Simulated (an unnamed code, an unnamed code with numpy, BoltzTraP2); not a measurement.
# Band extrema and thermoelectric coefficients of InP, part 2 of 2

Wanted: the gap, valleys, effective masses and constant-relaxation-time transport of InP.

unnamed code; DFT PBEsol, scalar-relativistic, plane waves, PAW.

So far, gap on the ground-state mesh (eV): step 2 (a first look on a coarse mesh) 0.614; step 3 (k-mesh 8×8×8, smearing width 0.02 eV) 0.616; step 5 (k-mesh 8×8×8, smearing width 0.01 eV, other band count) 0.616. Also hole density-of-states mass at 300 K (m_e): step 6 (transport from the interpolated bands) 1.35.

The database entry behind the starting cell differs from later determinations by our own check (0.1 to 0.3 % short, probably kX units), so it need not match the best structure at ambient conditions.

### Step 7. The same bands in BoltzTraP2 (continued)

Resolved: 1.6 or more steps of the interpolation mesh to the thermal or Fermi wavevector, and some 400 points in the thermal shell; interpolated between the rows of .condtens and .halltens to the stated doping; x, y and z agree. Transport, by row:

```tsv
T (K)	doping (cm^-3, + holes)	mu - E_VBM (eV)	S x (uV/K)	sigma/tau x (1/(Ω m s))	kappa_e/tau x (W/(m K s))	R_H xyz, B along z (cm³/C)	resolved by the mesh
300	-1.00e21	1.664	-31.4	1.01e20	7.25e14	-0.00493	yes
300	-3.00e20	1.481	-49.3	3.35e19	2.77e14	-0.0181	yes
300	-1.00e20	1.285	-29.1	1.44e19	1.05e14	-0.0584	no
300	-3.00e19	1.016	-34.3	7.05e18	4.42e13	-0.197	no
300	-1.00e19	0.8454	-55.3	2.74e18	2.52e13	-0.695	no
300	-1.00e18	0.6612	-124.8	4.00e17	2.62e12	-6.56	no
300	1.00e18	0.0946	556.4	6.03e16	3.23e11	6.55	yes
300	1.00e19	0.0333	359.1	6.08e17	3.25e12	0.659	yes
300	3.00e19	8.00e-4	266.4	1.86e18	9.86e12	0.222	yes
300	1.00e20	-0.0433	167	6.40e18	3.46e13	0.0669	no
300	3.00e20	-0.1064	87.4	1.88e19	1.20e14	0.0193	yes
300	1.00e21	-0.2404	41.9	5.66e19	4.07e14	0.00538	yes
600	-1.00e21	1.647	-72.6	9.76e19	1.45e15	-0.005	yes
600	-3.00e20	1.458	-89.9	3.40e19	5.89e14	-0.0177	yes
600	-1.00e20	1.264	-51	1.42e19	2.57e14	-0.0598	yes
600	-3.00e19	1.003	-51.1	6.52e18	9.16e13	-0.212	no
600	-1.00e19	0.8291	-89.2	2.91e18	3.79e13	-0.636	no
600	-1.00e18	0.6209	-234.4	3.59e17	4.35e12	-6.54	no
600	1.00e18	0.248	625.1	6.18e16	1.10e12	5.96	yes
600	1.00e19	0.1278	435.7	6.14e17	6.44e12	0.626	yes
600	3.00e19	0.0683	341.8	1.84e18	1.94e13	0.208	yes
600	1.00e20	-0.0034	240.6	6.14e18	6.65e13	0.0618	yes
600	3.00e20	-0.0863	155	1.80e19	2.12e14	0.0199	yes
600	1.00e21	-0.2311	83.7	5.62e19	7.44e14	0.00549	yes
900	-1.00e21	1.623	-103.2	9.46e19	2.07e15	-0.005	yes
900	-3.00e20	1.421	-124.4	3.32e19	9.55e14	-0.018	yes
900	-1.00e20	1.225	-92.8	1.40e19	4.56e14	-0.0612	yes
900	-3.00e19	0.9795	-85.2	6.19e18	1.46e14	-0.218	no
900	-1.00e19	0.8009	-130.5	2.68e18	5.26e13	-0.653	no
900	-1.00e18	0.5687	-255.7	3.76e17	1.67e13	-5.44	no
900	1.00e18	0.4103	178.5	1.25e17	3.63e13	-6.04	yes
900	1.00e19	0.2428	473.9	6.02e17	1.69e13	0.545	yes
900	3.00e19	0.1556	390.7	1.78e18	3.12e13	0.197	yes
900	1.00e20	0.0546	290.2	5.90e18	9.78e13	0.0591	yes
900	3.00e20	-0.0518	201.7	1.74e19	3.00e14	0.0193	yes
900	1.00e21	-0.2141	119.1	5.51e19	1.04e15	0.00535	yes
```

Where its mesh resolves the carriers it lies within 7 µV/K of the own sums, in the mean over directions.

### Step 8. Transport again, with the gap or the interpolation changed, star functions 1607, stars per point 5

A gap that is too small overstates the minority carriers when hot, so the conduction bands are shifted up rigidly.

This step: DFT PBEsol, scalar-relativistic, plane waves, PAW (unnamed code with numpy post-processing).

This step gave:

```
gap used : 1.42 eV
```

Mean of the diagonal. The Seebeck coefficient by n-type doping:

```tsv
n-type doping (cm^-3)	300 K (μV/K)	600 K (μV/K)	900 K (μV/K)
1.0e17	-	-426	-487
1.0e18	-	-235	-293
3.0e18	-	-	-208
1.0e19	-	-88.1	-130
3.0e19	-25.6	-52.6	-86.2
1.0e20	-17.9	-50.2	-91.9
3.0e20	-50.8	-90.3	-124
1.0e21	-37.9	-72.9	-
```

Mean of the diagonal. Table of Seebeck coefficient by p-type doping:

```tsv
p-type doping (cm^-3)	300 K (μV/K)	600 K (μV/K)	900 K (μV/K)
1.0e17	752	832	875
1.0e18	554	634	684
3.0e18	459	539	590
1.0e19	356	435	486
3.0e19	264	342	392
1.0e20	166	240	290
3.0e20	88.9	155	202
1.0e21	43.6	83.6	119
```

Settings: bands on 20×20×20 points, 1607 star functions (5 a point), sums on 120×120×120; conduction bands shifted by 0.80 eV, to a gap of 1.42 eV (a typed value near the measured gaps).

For p-type 1e18 cm⁻³ at 900 K the Seebeck coefficient goes from 175 to 684 µV/K.

### Step 9. Transport again, with the gap or the interpolation changed, star functions 683, stars per point 2

Another number of star functions tests whether the interpolation has settled.

Numbers from this step:

```
hole density-of-states mass at 300 K     : 1.37 m_e, all valleys
electron density-of-states mass at 300 K : 0.0629 m_e, all valleys; rough where light
gap used                                 : 0.6163 eV
```

The hot, lightly doped rows show conduction by both carriers. Its onset is set by the gap, which a semilocal level does not get right.

Settings: bands on 20×20×20 points, 683 star functions (2 a point), sums on 90×90×90; no shift of the gap.

For p-type 1e18 cm⁻³ at 900 K the Seebeck coefficient goes from 175 to 174 µV/K.

### Step 10. Outcome

| Item | Value |
| --- | --- |
| gap | 0.616 eV, direct |
| valence-band maximum | Γ |
| conduction-band minimum | Γ |
| electron masses (mₑ) | 0.049, 0.049, 0.049 |
| hole masses along [100], from the top branch down (mₑ) | 0.418, 0.418, 0.0485 |
| hole masses along [111], from the top branch down (mₑ) | 0.955, 0.955, 0.043 |
| Seebeck coefficient at 300 K, p-type 1e19 cm⁻³ (x, y, z) | 356, 356, 356 µV/K |

What this shows: InP has a direct gap of 0.62 eV at this level, from Γ to Γ, with conductivity masses of 0.049 mₑ (from the curvature) for electrons and 0.46 mₑ (thermal average) for holes. The conduction valley is nearly isotropic. It turns non-parabolic quickly (1.6 per eV), so the mass rises with filling. The valence top is 3-fold degenerate, so holes have several branches whose masses depend on direction. Spin–orbit coupling, left out here, would split a branch off, which lowers the hole density of states and the p-type Seebeck coefficient. At 1e20 cm⁻³ and 300 K the power factor over τ is larger for holes, by a factor of 39; equal relaxation times are assumed, which favours heavy bands. At low doping and high temperature, carriers excited across this gap cut the Seebeck coefficient and raise the Lorenz number. BoltzTraP2 and the finer own interpolation differ by 0 µV/K in the median over 24 shared points, 7 at most. In a two-band k·p picture mₑ/m* = 1 + E_P/E_g, which gives a Kane energy of 12 eV: the mass scales with the gap, so a level that opens the gap makes the electrons heavier. Between 1e17 and 1e18 cm⁻³ the Seebeck coefficient of holes falls by 198 µV/K, the (k/e) ln 10 = 198 µV/K a decade of a non-degenerate gas. The Lorenz number goes from 1.81 there (1.86 for one parabolic band at constant τ) to 2.36 at 1e21 cm⁻³, near the degenerate limit of 2.44, in 1e-8 V²/K². Semilocal functionals usually give gaps that are too small, and light masses that are too light along with them. Spin–orbit coupling is left out, which can shift and split bands of the heavier elements.

Wall times in the study that this comes from, which may hold more runs than are used here (InP, 2 atoms), all on 4 threads of Arm Neoverse V2, shared host:

| program | run | level | k-mesh | cutoff | dense mesh | runs | wall time |
| --- | --- | --- | --- | --- | --- | --- | --- |
| unnamed code | SCF | PBEsol | 6×6×6 to 8×8×8 | 420 eV to 952.4 eV | – | 4 | 0.47 to 1.6 s each |
| unnamed code | SCF, dense-mesh levels and bands, from a saved state | PBEsol | 8×8×8 | 420 eV to 952.4 eV | 16×16×16 to 20×20×20 | 3 | 2.7 to 9.4 s each |
| unnamed code | SCF and states at listed k-points, from a saved state | PBEsol | 8×8×8 | 420 eV to 952.4 eV | – | 3 | 2.4 to 9.2 s each |
| BoltzTraP2 | BoltzTraP2 interpolation and integration | PBEsol | – | – | 16×16×16 to 20×20×20 | 3 | 3.8 to 5.5 s each |
| unnamed code | SCF and states at listed k-points | PBEsol | 6×6×6 to 8×8×8 | 420 eV | – | 8 | 0.69 to 1.8 s each |
| unnamed code | relaxation of atoms and states at listed k-points | PBEsol | 6×6×6 to 8×8×8 | 420 eV | – | 4 | 2.1 to 4.9 s each |
| unnamed code | DFPT phonons | PBEsol | 8×8×8 | 420 eV | – | 1 | 14 s |
| unnamed code | SCF | LDA | 8×8×8 | 420 eV | – | 1 | 0.72 s |
| unnamed code | SCF, dense-mesh levels and bands, from a saved state | LDA | 8×8×8 | 420 eV | 16×16×16 | 1 | 2.6 s |
| unnamed code | SCF and states at listed k-points, from a saved state | LDA | 8×8×8 | 420 eV | – | 1 | 2.4 s |
| BoltzTraP2 | BoltzTraP2 interpolation and integration | LDA | – | – | 16×16×16 | 1 | 4.4 s |
| unnamed code | SCF and states at listed k-points | LDA | 8×8×8 | 420 eV | – | 4 | 0.91 to 1.6 s each |
| unnamed code | relaxation of atoms and states at listed k-points | LDA | 8×8×8 | 420 eV | – | 2 | 3.7 s each |
| unnamed code | SCF | PBE | 8×8×8 | 420 eV | – | 1 | 0.78 s |
| unnamed code | SCF, dense-mesh levels and bands, from a saved state | PBE | 8×8×8 | 420 eV | 16×16×16 | 1 | 2.5 s |
| unnamed code | SCF and states at listed k-points, from a saved state | PBE | 8×8×8 | 420 eV | – | 1 | 2.4 s |
| BoltzTraP2 | BoltzTraP2 interpolation and integration | PBE | – | – | 16×16×16 | 1 | 4.5 s |
| unnamed code | SCF and states at listed k-points | PBE | 6×6×6 | 420 eV | – | 4 | 0.63 to 1 s each |
| unnamed code | relaxation of atoms and states at listed k-points | PBE | 6×6×6 | 420 eV | – | 2 | 2.4 to 2.7 s each |
| unnamed code | SCF | r2SCAN | 8×8×8 | 500 eV | – | 1 | 1.8 s |
| unnamed code | SCF, dense-mesh levels and bands, from a saved state | r2SCAN | 8×8×8 | 500 eV | 14×14×14 | 1 | 4.6 s |
| unnamed code | SCF and states at listed k-points, from a saved state | r2SCAN | 8×8×8 | 500 eV | – | 1 | 6.3 s |
| BoltzTraP2 | BoltzTraP2 interpolation and integration | r2SCAN | – | – | 14×14×14 | 1 | 4.4 s |
| unnamed code | SCF and states at listed k-points | r2SCAN | 6×6×6 | 500 eV | – | 4 | 1.6 to 2.5 s each |
| unnamed code | relaxation of atoms and states at listed k-points | r2SCAN | 6×6×6 | 500 eV | – | 2 | 6.7 to 7.8 s each |
| unnamed code | SCF | PBEsol, spin-orbit | 8×8×8 | 420 eV | – | 1 | 3.1 s |
| unnamed code | SCF, dense-mesh levels and bands, from a saved state | PBEsol, spin-orbit | 8×8×8 | 420 eV | 14×14×14 | 1 | 11 s |
| unnamed code | SCF and states at listed k-points, from a saved state | PBEsol, spin-orbit | 8×8×8 | 420 eV | – | 1 | 12 s |
| BoltzTraP2 | BoltzTraP2 interpolation and integration | PBEsol, spin-orbit | – | – | 14×14×14 | 1 | 3.9 s |
| unnamed code | SCF and states at listed k-points | PBEsol, spin-orbit | 8×8×8 | 420 eV | – | 4 | 3 to 5.8 s each |
| unnamed code | relaxation of atoms and states at listed k-points | PBEsol, spin-orbit | 8×8×8 | 420 eV | – | 2 | 13 to 17 s each |
| unnamed code | SCF | r2SCAN, spin-orbit | 8×8×8 | 500 eV | – | 1 | 7.8 s |
| unnamed code | SCF, dense-mesh levels and bands, from a saved state | r2SCAN, spin-orbit | 8×8×8 | 500 eV | 14×14×14 | 1 | 21 s |
| unnamed code | SCF and states at listed k-points, from a saved state | r2SCAN, spin-orbit | 8×8×8 | 500 eV | – | 1 | 30 s |
| BoltzTraP2 | BoltzTraP2 interpolation and integration | r2SCAN, spin-orbit | – | – | 14×14×14 | 1 | 3.7 s |
| unnamed code | cell relaxation | PBEsol | 8×8×8 | 420 eV | – | 1 | 2.4 s |

[Launcher and loader lines and one remark on files are left out of these logs.]

[Logs are printed without paths, hosts, clocks, repeated set-up lines and the standing remarks that a program may print on its own settings, such as how far it seeks lower states.]

[Hosts, paths, dates, database ids (printed as entryN), source tags and the programs' standing remarks are cut or masked in the printed files.]
